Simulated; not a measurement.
**CdS (P6_3mc): Cd_i (6-fold void), q = −1**

How does the lattice of CdS (P6_3mc) respond to Cd_i (6-fold void) at charge −1, and which states lie at the filling edge? The model is a cell of 72 host atoms with 1 Cd put in.

Calculated with an electronic-structure code; plane-wave PAW DFT, r2SCAN; relaxation and single points of a defect supercell at fixed charge in a uniform background.

## 1. The starting structure

The cell holds 73 atoms: 37 Cd and 36 S. Cell: a = 12.492 Å, b = 12.492 Å, c = 13.535 Å, α = 90.0°, β = 90.0°, γ = 120.0°. It derives from CdS (space group P6_3mc). Nearest the centre at fractional (0.667, 0.667, 0.094): Cd73 at 0.00 Å, Cd66 at 2.72 Å, S68 at 2.72 Å, S60 at 2.72 Å, Cd58 at 2.72 Å, S36 at 2.72 Å, Cd34 at 2.72 Å, Cd65 at 3.20 Å. The cell carries charge −1.

Structure file:

```xyz
73
Lattice="12.4917 0.0000 0.0000 -6.2458 10.8181 0.0000 0.0000 0.0000 13.5350" Properties=species:S:1:pos:R:3 pbc="T T T"
Cd    2.0819    1.2020    3.3845
Cd    0.0000    2.4040    0.0007
S     2.0819    1.2020    5.9344
S     0.0000    2.4040    2.5506
Cd    2.0819    1.2020   10.1520
Cd    0.0000    2.4040    6.7682
S     2.0819    1.2020   12.7019
S     0.0000    2.4040    9.3181
Cd    0.0000    4.8080    3.3845
Cd   -2.0819    6.0101    0.0007
S     0.0000    4.8080    5.9344
S    -2.0819    6.0101    2.5506
Cd    0.0000    4.8080   10.1520
Cd   -2.0819    6.0101    6.7682
S     0.0000    4.8080   12.7019
S    -2.0819    6.0101    9.3181
Cd   -2.0819    8.4141    3.3845
Cd   -4.1639    9.6161    0.0007
S    -2.0819    8.4141    5.9344
S    -4.1639    9.6161    2.5506
Cd   -2.0819    8.4141   10.1520
Cd   -4.1639    9.6161    6.7682
S    -2.0819    8.4141   12.7019
S    -4.1639    9.6161    9.3181
Cd    6.2458    1.2020    3.3845
Cd    4.1639    2.4040    0.0007
S     6.2458    1.2020    5.9344
S     4.1639    2.4040    2.5506
Cd    6.2458    1.2020   10.1520
Cd    4.1639    2.4040    6.7682
S     6.2458    1.2020   12.7019
S     4.1639    2.4040    9.3181
Cd    4.1639    4.8080    3.3845
Cd    2.0819    6.0101    0.0007
S     4.1639    4.8080    5.9344
S     2.0819    6.0101    2.5506
Cd    4.1639    4.8080   10.1520
Cd    2.0819    6.0101    6.7682
S     4.1639    4.8080   12.7019
S     2.0819    6.0101    9.3181
Cd    2.0819    8.4141    3.3845
Cd    0.0000    9.6161    0.0007
S     2.0819    8.4141    5.9344
S     0.0000    9.6161    2.5506
Cd    2.0819    8.4141   10.1520
Cd    0.0000    9.6161    6.7682
S     2.0819    8.4141   12.7019
S     0.0000    9.6161    9.3181
Cd   10.4097    1.2020    3.3845
Cd    8.3278    2.4040    0.0007
S    10.4097    1.2020    5.9344
S     8.3278    2.4040    2.5506
Cd   10.4097    1.2020   10.1520
Cd    8.3278    2.4040    6.7682
S    10.4097    1.2020   12.7019
S     8.3278    2.4040    9.3181
Cd    8.3278    4.8080    3.3845
Cd    6.2458    6.0101    0.0007
S     8.3278    4.8080    5.9344
S     6.2458    6.0101    2.5506
Cd    8.3278    4.8080   10.1520
Cd    6.2458    6.0101    6.7682
S     8.3278    4.8080   12.7019
S     6.2458    6.0101    9.3181
Cd    6.2458    8.4141    3.3845
Cd    4.1639    9.6161    0.0007
S     6.2458    8.4141    5.9344
S     4.1639    9.6161    2.5506
Cd    6.2458    8.4141   10.1520
Cd    4.1639    9.6161    6.7682
S     6.2458    8.4141   12.7019
S     4.1639    9.6161    9.3181
Cd    4.1639    7.2121    1.2757
```

Screening for the image-charge correction: ε∞ = (6.29, 6.29, 6.38), ε0 = (9.82, 9.82, 10.49), computed on the host (DFPT, PBEsol, on the r2SCAN cell), and a cell off the functional's own equilibrium shifts the ionic part.

The cell's shortest repeat is 12.5 Å.

The total moment is held at 1 μB.

## 2. Relaxing the atoms, r2SCAN

Random displacements of about 0.05 Å break the site symmetry at the start, so that the relaxation can reach a distorted minimum if there is one. Forces are taken at one point at (¼, ¼, ¼). The cell holds 1 electron more than the neutral one, with a uniform background that keeps it neutral on the whole. The electron count is odd, so at least one spin is unpaired; this run locks the moment at 1 μB.

Input file qm1_M1.relax/input.yaml:

```yaml
crystal:
  lattice:
    - [4.16389211, -3.0e-08, 0.0]
    - [-2.08194603, 3.60603636, 0.0]
    - [0.0, 0.0, 6.76750658]
  atoms:
    - { symbol: Cd, position: [0.66666667, 0.33333333, 0.50010523] }
    - { symbol: Cd, position: [0.33333333, 0.66666667, 0.00010523] }
    - { symbol: S, position: [0.66666667, 0.33333333, 0.87689477] }
    - { symbol: S, position: [0.33333333, 0.66666667, 0.37689477] }
  supercell: [3, 3, 2]
  defects:
    - { interstitial: { symbol: Cd, position: [0.666667, 0.666667, 0.09425] } }
total_charge: -1
basis:
  ecutwfc: 500
  xc_grid: 2
hamiltonian:
  xc: r2scan
  pseudopotentials: { kind: paw, paw: { folder: soft_1 } }
kpoints:
  mp_grid: { grid: [1, 1, 1], shift: [0.25, 0.25, 0.25] }
magnetization:
  spin_polarized: true
  initial_magnetization: 1
  spin_locking: { lock_magnetization: hard }
scf:
  occupations: { method: fixed }
  max_iter: 80
output:
  forces: true
  charged_corrections: { epsilon: [6.29, 6.29, 6.38], static_epsilon: [9.82, 9.82, 10.49] }
relax:
  f_tol: 0.02
  max_steps: 80
  random_displacement: { amplitude: 0.05, seed: 5691 }
checkpoint:
  write: "../qm1_M1.relax.run"
  compress: false
  write_wavefunctions: true
  write_every: 100000
```

Run with:

```sh
> dft run input.yaml --threads 6 --pin off --max-ram 37683MiB --backend cuda --events-out ev --progress --plain --runs-dir out
```

Numbers of over 12 decimals in the logs are rounded to 6 here.

The log of the run:

```text
[... repeated set-up lines and file paths are left out, and long positions are rounded to six places ...]
Warning: This run holds its total moment fixed (magnetization.spin_locking.lock_magnetization: hard) and mixes its density by anderson or broyden (scf.mixing.algorithm, typed or taken by auto). [...]
Engine: dft, x86_64-unknown-linux-gnu
Pseudopotentials: kind: paw
Pseudopotential: Cd, paw, valence charge 20, recommended cutoff 500 eV (meta_gga), soft_1/Cd.paw
Pseudopotential: S, paw, valence charge 6, recommended cutoff 500 eV (meta_gga), soft_1/S.paw
Functional definition: r2SCAN
  parameter k0 = 0.174
  parameter k1 = 0.065
  parameter a1 = 4.9479
  exchange = r2scan_x(k0 = k0, k1 = k1, a1 = a1)
  correlation = r2scan_c
device memory: the entry about to start is reckoned to put 13.8 GiB on a device that reports 69.0 GiB free
GPU FFT provider: cuFFT
GPU libraries: cuBLAS 13.8.2, cuFFT 12.4.0, cuSOLVER 12.3.4
Crystal: 73 atoms, lattice volume = 1829.072 Å³
Basis set: ecut = 500 eV, 46549 PW (Γ), exchange–correlation on 192×192×200 points (8 copies of the dense FFT grid, shifted against one another)
Bands: 575, of which v1, the nominal top of the filled ones, is band 479 counted from 1 (478 counted from 0)
Symmetry: 1 space group operations
k-points: 1
Non-local potential: Cd, projectors of the file, l = 0: 3, l = 1: 2, l = 2: 2, l = 3: 1
Non-local potential: S, projectors of the file, l = 0: 2, l = 1: 2, l = 2: 1
PAW form: soft (Blöchl's): semilocal exchange-correlation on the pseudo side does not see the compensation charge
PAW frozen core: Cd, regenerated for the run's functional (the file was generated under x = pbe(κ = 0.804, μ = 0.219515), c = pbe(β = 0.066725))
PAW frozen core: S, regenerated for the run's functional (the file was generated under x = pbe(κ = 0.804, μ = 0.219515), c = pbe(β = 0.066725))
PAW one-centre angular grid: Cd, 590 points (default); XC on 160 Gauss nodes
PAW one-centre angular grid: S, 302 points (default); XC on 160 Gauss nodes
Initial density: superposition of atomic densities (chi_scale 0.1, normalization cell, long waves kept (reshape's long-wave potential 0.17 eV rms))
Starting moments: Σ|m| = 1 μB on 73 of 73 sites
Initial wavefunctions: pseudopotential atomic-orbital guess
GPU buffer pool allocated for 921600 grid points (all kernels)
GPU transforms: local potential and band sums: pruned to the plane-wave sphere, on 96×96×100
Functional: x = r2scan, c = r2scan; τ floored in thin density (d = 2e-4 eV/Å³)
iter 1 solved again at ethr=1.42e-3 eV; its pass at ethr=3.10e-3 eV (dr2=1.36e1 eV) is discarded
SCF iter   1: F=—  HF=-338579.534885 eV  |F-HF|=—  |Δ(HF+E_count)|=         —  Δρ=1.45e-2 (↑1.39e-2 ↓1.45e-2)  dr2=1.36e1  dr2_τ=1.66e-1  dr2_m=5.68e-3  M=1.000 μB ∫|m|=1.000 μB  β_m=1.20  ethr=1.42e-3  ⟨swp⟩=1.0  Hψ=4584  notcnv=0  defer=184
preconditioner: auto → Resta (q_TF=auto, 2.449 Å⁻¹)  ε∞=4.4  [insulator: Δε(μ)=0.425 eV  Ē_g=12.192 eV  n_scr=454 (ndim 8)  ℏωp=22.3 eV  f_vac=0.080  ε∞_Penn≈4.4]
spin=Collinear: Resta preconditioning applied to the charge; magnetization (m = ρ↑ − ρ↓) channel mixes plain (no charge-response kernel on spin).
SCF iter   2: F=—  HF=-338579.573607 eV  |F-HF|=—  |Δ(HF+E_count)|=   3.87e-2  Δρ=1.02e-2 (↑1.02e-2 ↓1.02e-2)  dr2=6.67e0  dr2_τ=9.48e-2  dr2_m=1.06e-4  M=1.000 μB ∫|m|=1.030 μB  β_m=1.20  ethr=1.42e-3  ⟨swp⟩=2.0  Hψ=974  notcnv=0  defer=188  κ⁻¹=1.0e0(r=1)
SCF iter   3: F=—  HF=-338580.030072 eV  |F-HF|=—  |Δ(HF+E_count)|=   4.56e-1  Δρ=3.99e-3 (↑3.99e-3 ↓3.91e-3)  dr2=9.01e-1  dr2_τ=7.69e-3  dr2_m=4.70e-4  M=1.000 μB ∫|m|=1.074 μB  β_m=1.20  ethr=6.97e-4  ⟨swp⟩=3.0  Hψ=1880  notcnv=0  defer=189  κ⁻¹=5.5e-2(r=2)
SCF iter   4: F=—  HF=-338580.162297 eV  |F-HF|=—  |Δ(HF+E_count)|=   1.32e-1  Δρ=2.09e-3 (↑2.05e-3 ↓2.09e-3)  dr2=2.64e-1  dr2_τ=1.54e-3  dr2_m=1.11e-4  M=1.000 μB ∫|m|=1.072 μB  β_m=1.20  ethr=9.41e-5  ⟨swp⟩=2.0  Hψ=1041  notcnv=0  defer=189  κ⁻¹=1.8e-2(r=3)
SCF iter   5: F=—  HF=-338580.221258 eV  |F-HF|=—  |Δ(HF+E_count)|=   5.90e-2  Δρ=6.88e-4 (↑6.71e-4 ↓6.88e-4)  dr2=3.10e-2  dr2_τ=1.97e-4  dr2_m=1.09e-4  M=1.000 μB ∫|m|=1.068 μB  β_m=1.20  ethr=2.75e-5  ⟨swp⟩=2.0  Hψ=1789  notcnv=0  defer=189  κ⁻¹=1.2e-3(r=4)
SCF iter   6: F=—  HF=-338580.239803 eV  |F-HF|=—  |Δ(HF+E_count)|=   1.85e-2  Δρ=3.76e-4 (↑3.76e-4 ↓3.67e-4)  dr2=7.11e-3  dr2_τ=1.23e-4  dr2_m=1.34e-4  M=1.000 μB ∫|m|=1.072 μB  β_m=1.20  ethr=3.24e-6  ⟨swp⟩=2.0  Hψ=1559  notcnv=0  defer=189  κ⁻¹=5.1e-4(r=5)
SCF iter   7: F=—  HF=-338580.236503 eV  |F-HF|=—  |Δ(HF+E_count)|=   3.30e-3  Δρ=1.84e-4 (↑1.83e-4 ↓1.84e-4)  dr2=1.86e-3  dr2_τ=3.35e-5  dr2_m=5.47e-6  M=1.000 μB ∫|m|=1.070 μB  β_m=1.20  ethr=7.43e-7  ⟨swp⟩=2.0  Hψ=1370  notcnv=0  defer=189  κ⁻¹=7.2e-5(r=6)
SCF iter   8: F=—  HF=-338580.237806 eV  |F-HF|=—  |Δ(HF+E_count)|=   1.30e-3  Δρ=7.41e-5 (↑7.41e-5 ↓7.30e-5)  dr2=4.52e-4  dr2_τ=3.47e-6  dr2_m=1.68e-6  M=1.000 μB ∫|m|=1.069 μB  β_m=1.20  ethr=1.94e-7  ⟨swp⟩=2.0  Hψ=1187  notcnv=0  defer=189  κ⁻¹=1.9e-5(r=7)
SCF iter   9: F=—  HF=-338580.237932 eV  |F-HF|=—  |Δ(HF+E_count)|=   1.26e-4  Δρ=3.04e-5 (↑2.86e-5 ↓3.04e-5)  dr2=4.97e-5  dr2_τ=9.25e-7  dr2_m=6.18e-7  M=1.000 μB ∫|m|=1.069 μB  β_m=1.20  ethr=4.73e-8  ⟨swp⟩=2.0  Hψ=1900  notcnv=0  defer=189  κ⁻¹=5.6e-6(r=8)
SCF iter  10: F=—  HF=-338580.237946 eV  |F-HF|=—  |Δ(HF+E_count)|=   1.35e-5  Δρ=2.04e-5 (↑2.04e-5 ↓1.95e-5)  dr2=1.52e-5  dr2_τ=5.01e-7  dr2_m=1.40e-7  M=1.000 μB ∫|m|=1.069 μB  β_m=1.20  ethr=5.19e-9  ⟨swp⟩=2.0  Hψ=1836  notcnv=0  defer=189  κ⁻¹=1.8e-6(r=8)
SCF iter  11: F=-338580.237957 eV  HF=-338580.237959 eV  |F-HF|=1.56e-6  |Δ(HF+E_count)|=   1.33e-5  Δρ=1.02e-5 (↑9.70e-6 ↓1.02e-5)  dr2=3.35e-6  dr2_τ=1.30e-7  dr2_m=7.61e-8  M=1.000 μB ∫|m|=1.069 μB  ethr=1.04e-9  ⟨swp⟩=4.0  Hψ=3636  notcnv=0
SCF 1 converged in 11 iterations: F = -338580.237957 eV  dr2 = 3.35e-6
  greatest PAW one-centre occupation: 1.002 electrons in one spin orbital (limit 2), on the Cd atom at site 72 (counted from 0), in its partial waves of l = 0
relax step   1: F+E_penalty+E_count = -338580.23795731 eV  Δ(F+E_penalty+E_count) = +0.000e0 eV  max|allowed force component| = 1.185e0 eV/Å  Δτ_max = 0.0000 Å  (11 SCF iters, dr2 threshold 1.00e-5 eV, accepted)
[... the SCF cycles and remarks between the steps are left out from here to the last step ...]
relax step   2: F+E_penalty+E_count = -338581.49601758 eV  Δ(F+E_penalty+E_count) = -1.258e0 eV  max|allowed force component| = 2.791e-1 eV/Å  Δτ_max = 0.1942 Å  (8 SCF iters, dr2 threshold 8.77e-5 eV, accepted)
[...]
SCF iter   5: F=—  HF=-338581.581309 eV  |F-HF|=—  |Δ(HF+E_count)|=   2.62e-2  Δρ=1.75e-5 (↑1.75e-5 ↓1.73e-5)  dr2=3.36e-5  dr2_τ=1.83e-7  dr2_m=7.88e-8  M=1.000 μB ∫|m|=1.066 μB  β_m=1.20  ethr=1.58e-8  ⟨swp⟩=2.0  Hψ=1925  notcnv=0  defer=180  κ⁻¹=4.3e-5(r=4)
SCF iter   6: F=—  HF=-338581.581317 eV  |F-HF|=—  |Δ(HF+E_count)|=   8.77e-6  Δρ=1.29e-5 (↑1.29e-5 ↓1.25e-5)  dr2=5.42e-6  dr2_τ=1.15e-7  dr2_m=1.42e-8  M=1.000 μB ∫|m|=1.066 μB  β_m=1.20  ethr=3.51e-9  ⟨swp⟩=2.0  Hψ=1869  notcnv=0  defer=180  κ⁻¹=8.9e-6(r=5)
SCF iter   7: F=—  HF=-338581.581319 eV  |F-HF|=—  |Δ(HF+E_count)|=   1.96e-6  Δρ=6.82e-6 (↑6.14e-6 ↓6.82e-6)  dr2=1.05e-6  dr2_τ=3.23e-8  dr2_m=2.67e-8  M=1.000 μB ∫|m|=1.066 μB  β_m=1.20  ethr=5.66e-10  ⟨swp⟩=2.0  Hψ=1925  notcnv=0  defer=180  κ⁻¹=4.7e-6(r=6)
SCF iter   8: F=—  HF=-338581.581320 eV  |F-HF|=—  |Δ(HF+E_count)|=   8.82e-7  Δρ=2.46e-6 (↑2.46e-6 ↓2.30e-6)  dr2=3.03e-7  dr2_τ=2.56e-9  dr2_m=1.71e-9  M=1.000 μB ∫|m|=1.066 μB  β_m=1.20  ethr=1.10e-10  ⟨swp⟩=2.0  Hψ=1927  notcnv=0  defer=180  κ⁻¹=6.8e-7(r=7)
SCF iter   9: F=—  HF=-338581.581320 eV  |F-HF|=—  |Δ(HF+E_count)|=   1.76e-7  Δρ=8.50e-7 (↑8.21e-7 ↓8.50e-7)  dr2=5.82e-8  dr2_τ=4.28e-10  dr2_m=1.01e-9  M=1.000 μB ∫|m|=1.066 μB  β_m=1.20  ethr=1.04e-11  ⟨swp⟩=4.0  Hψ=3583  notcnv=0  κ⁻¹=2.1e-7(r=8)
SCF iter  10: F=-338581.581320 eV  HF=-338581.581320 eV  |F-HF|=6.52e-9  |Δ(HF+E_count)|=   1.15e-8  Δρ=5.96e-7 (↑5.96e-7 ↓5.78e-7)  dr2=1.45e-8  dr2_τ=1.26e-10  dr2_m=1.94e-10  M=1.000 μB ∫|m|=1.066 μB  ethr=6.08e-12  ⟨swp⟩=3.0  Hψ=2713  notcnv=0
SCF 6 converged in 10 iterations: F = -338581.581320 eV  dr2 = 1.45e-8
relax step   6: F+E_penalty+E_count = -338581.58132044 eV  Δ(F+E_penalty+E_count) = -8.648e-4 eV  max|allowed force component| = 1.961e-2 eV/Å  Δτ_max = 0.0161 Å  (10 SCF iters, accepted)
NSCF: frozen V_eff on 1 k-points
the band table was solved once a step of the walk had ended and its energy, with any forces and stress, was formed, with the checks that follow a solve (5650 applications of the Hamiltonian). They found nothing against the state; [...]
iter 1 solved again at ethr=1.52e-12 eV; its pass at ethr=3.10e-3 eV (dr2=1.46e-8 eV) is discarded
SCF iter   1: F=—  HF=-338581.581320 eV  |F-HF|=—  |Δ(HF+E_count)|=         —  Δρ=5.97e-7 (↑5.97e-7 ↓5.79e-7)  dr2=1.45e-8  dr2_τ=1.26e-10  dr2_m=1.95e-10  M=1.000 μB ∫|m|=1.066 μB  β_m=1.20  ethr=1.52e-12  ⟨swp⟩=2.0  Hψ=4153  notcnv=0
SCF iter   2: F=-338581.581320 eV  HF=-338581.581320 eV  |F-HF|=4.31e-9  |Δ(HF+E_count)|=   7.92e-9  Δρ=4.40e-7 (↑4.32e-7 ↓4.40e-7)  dr2=9.19e-9  dr2_τ=7.88e-11  dr2_m=2.04e-11  M=1.000 μB ∫|m|=1.066 μB  ethr=1.52e-12  ⟨swp⟩=2.5  Hψ=2116  notcnv=0
SCF 7 converged in 2 iterations: F = -338581.581320 eV  dr2 = 9.19e-9
NSCF: frozen V_eff on 1 k-points
the band table was solved once a step of the walk had ended and its energy, with any forces and stress, was formed, with the checks that follow a solve (4085 applications of the Hamiltonian). They found nothing against the state; [...]
SCF converged after 2 iterations
Stability not checked: this state was not tested for a lower state beside it, because the mixer in use, unlike msr1, does not test its closes by its own steps (another_mixer; see scf.mixing.algorithm and scf.lower_state_search)
Magnetization: 1.0000 μB (479.0000 up, 478.0000 down)
Absolute magnetization: 1.0776 μB (∫|ρ↑−ρ↓|, with the PAW one-centre terms)
Spin contamination: 0.0003 ħ² per cell (⟨S²⟩ above its minimum at these occupations)
Per-site moments (μB) at R_I (Å): [(0.00527378, 1.046546), (0.00562848, 1.047451), (0.010207, 1.044649), [... 70 left out ...]
Free energy (F): -338581.581320 eV
Harris-Foulkes:  -338581.581320 eV  (|F-HF|=4.31e-9)
Internal energy: -338581.581320 eV  (E = F + TS)
E sigma→0 (E₀):  -338581.581320 eV
Fermi energy:    9.256327 (↑ 9.256327, ↓ 8.205138) eV
--- Per-component energies (eV) ---
  E_band       = -19808.857108
  E_kinetic    = 20108.501886
  E_local      = -151038.236821  (includes V_loc(G=0)·N_el)
  E_nonlocal   = 5733.371641
  E_hartree    = 68859.897206
  E_xc         = -8528.328341
  E_vxc        = -11232.567855  (∫ρ·V_xc dr)
  E_paw        = -174722.309391  (= ΣΔE_a)
  E_vpaw       = -21802.376410  (= ΣTr[D̂ρ^β])
  E_aug_tail   = 0.000393  (compensation charges beyond the density's cutoff)
  E_vtau       = 702.655562  (kinetic-family band-sum trace: ∫τ·v_τ [+ j·A + Jᵃ·Aᵃ] dr)
  E_ewald      = -98969.629996
  E_core_change = -24.847897  (= ΣΔE_core)
  E_smearing   = -0.000000  (= −TS)
  E_closure    = -0.000000  (closes the sum)
  E_deformation_potential = -12.699246  (in the stress; not in F)
  Σ components = -338581.581320   (vs F -338581.581320, Δ=0.00e0)
--- Forces (eV/Å), atoms counted from 1 ---
  atom   1  Cd     0.00078122    -0.00166801     0.00544319
  atom   2  Cd    -0.00110685     0.00170902     0.00279732
  [... 31 atoms left out ...]
  atom  34  Cd    -0.00616083     0.00262881     0.00334097
  [... 1 atom left out ...]
  atom  36  S      0.00081421    -0.01086462    -0.00882163
  [... 4 atoms left out ...]
  atom  41  Cd     0.00019296     0.00226044     0.00606300
  [... 16 atoms left out ...]
  atom  58  Cd    -0.00037205    -0.00255828     0.01426031
  [... 1 atom left out ...]
  atom  60  S     -0.00463157     0.01879172    -0.01072654
  [... 4 atoms left out ...]
  atom  65  Cd    -0.00782175    -0.00864400     0.01241607
  atom  66  Cd    -0.00503803    -0.00313824     0.00820725
  [... 1 atom left out ...]
  atom  68  S      0.01962412    -0.00301241    -0.01266651
  [... 2 atoms left out ...]
  atom  71  S     -0.00283049    -0.00136486    -0.00338981
  [... 1 atom left out ...]
  atom  73  Cd    -0.00290657     0.00112887     0.01377607
  max |Σ_I F_I| component: 8.30e-4 eV/Å
--- Charged-cell corrections in eV (Makov–Payne, q = -1.000 e, ε = [9.820, 9.820, 10.490]) ---
  F (periodic)     = -338581.581320  (uncorrected; the corrections below are reported, never added to it)
  E_corr1          = +0.166944  (monopole, q²α_M/2ε̄L, of the cell on which ε is isotropic)
  F Makov-Payne    = -338581.414376  (F + E_corr1; no measured alignment; for a localised charge, not one spread in a band: unchecked)
  no potential alignment in this run, which stands beside a crystal: run the host's input off dft write-host-input, and read the two finished runs by dft place-levels (neither reads a slab, a wire or a sheet, whose cell leaves a vacuum)
--- Band table (eV) ---
  k-point 0 ↑: bands = ["-97.6289", "-97.6209", "-97.6198", "-97.5942", [... 567 left out ...] "14.0063", "14.0301", "14.0898", "14.1351"]
  k-point 0 ↓: bands = ["-97.6286", "-97.6202", "-97.6195", "-97.5934", [... 567 left out ...] "14.0245", "14.0492", "14.1083", "14.1543"]
--- Relaxed structure (6 steps of the walk, 5 accepted, 0 SCFs on fresh bases) ---
  F+E_penalty+E_count = -338581.58132044 eV   max|allowed force component| = 1.961e-2 eV/Å
  atoms:
    - { symbol: Cd, position: [0.222426, 0.110820, 0.248300] }
    - { symbol: Cd, position: [0.111910, 0.222173, 0.000590] }
    [... 31 atoms left out ...]
    - { symbol: Cd, position: [0.442898, 0.554731, -0.005477] }
    [... 1 atom left out ...]
    - { symbol: S, position: [0.433393, 0.551184, 0.197635] }
    [... 4 atoms left out ...]
    - { symbol: Cd, position: [0.553846, 0.780507, 0.254266] }
    [... 16 atoms left out ...]
    - { symbol: Cd, position: [0.779609, 0.554300, -0.007133] }
    [... 1 atom left out ...]
    - { symbol: S, position: [0.783566, 0.548600, 0.194946] }
    [... 4 atoms left out ...]
    - { symbol: Cd, position: [0.891670, 0.779109, 0.252089] }
    - { symbol: Cd, position: [0.779046, 0.890589, -0.006095] }
    [... 1 atom left out ...]
    - { symbol: S, position: [0.782349, 0.900932, 0.196372] }
    [... 2 atoms left out ...]
    - { symbol: S, position: [0.896522, 0.780562, 0.929660] }
    [... 1 atom left out ...]
    - { symbol: Cd, position: [0.667097, 0.666461, 0.102781] }
```

Wall time 29 s (1 × NVIDIA H100 80GB HBM3 with 6 threads of AMD EPYC 7R13 (Zen 3), shared host); peak memory 4.8 GiB.

Step by step:

| step | energy less that of the first step (eV) | largest force component (eV/Å) |
| --- | --- | --- |
| 1 | 0.0000 | 1.1845 |
| 2 | -1.2581 | 0.2791 |
| 3 | -1.3373 | 0.0697 |
| 4 | -1.3425 | 0.0296 |
| 5 | -1.3409 | 0.0506 |
| 6 | -1.3434 | 0.0196 |

Relaxation step 5 was tried and not accepted.

The atoms that moved most (Å, from the sites as typed, ahead of the random displacement, the mean shift of all atoms taken out):

| atom | dx | dy | dz | length |
| --- | --- | --- | --- | --- |
| S36 | -0.117 | -0.046 | 0.121 | 0.174 |
| S68 | -0.024 | 0.132 | 0.104 | 0.169 |
| S60 | 0.110 | -0.074 | 0.084 | 0.157 |
| S71 | 0.072 | 0.031 | -0.122 | 0.145 |
| Cd49 | 0.004 | 0.104 | 0.101 | 0.145 |
| Cd9 | -0.087 | -0.052 | 0.102 | 0.144 |
| S47 | -0.072 | 0.042 | -0.113 | 0.141 |
| Cd57 | 0.091 | -0.054 | 0.090 | 0.139 |

The largest force component ends at 0.0196 eV/Å, within the tolerance of 0.02 eV/Å. The energy fell by 1.34 eV, counted from the randomly displaced start.

Neighbours of Cd73 at the end:

| atom | distance (Å) |
| --- | --- |
| S60 | 2.825 |
| Cd34 | 2.834 |
| S68 | 2.835 |
| S36 | 2.836 |
| Cd66 | 2.837 |
| Cd58 | 2.850 |
| Cd65 | 3.160 |
| Cd33 | 3.175 |
| Cd41 | 3.202 |

(Part 1 of 2 ends here.)

[Logs are printed without paths, hosts, clocks, repeated set-up lines and the standing remarks that a program may print on its own settings, such as how far it seeks lower states.]

[Hosts, paths, dates, database ids (printed as entryN), source tags and the programs' standing remarks are cut or masked in the printed files.]

[A defect's name tells the site on which it was built; relaxed atoms can leave that site.]

[For some hosts the program warned that the k-mesh of the response run may be too coarse for force constants and the static dielectric constant; such warnings are not shown here.]
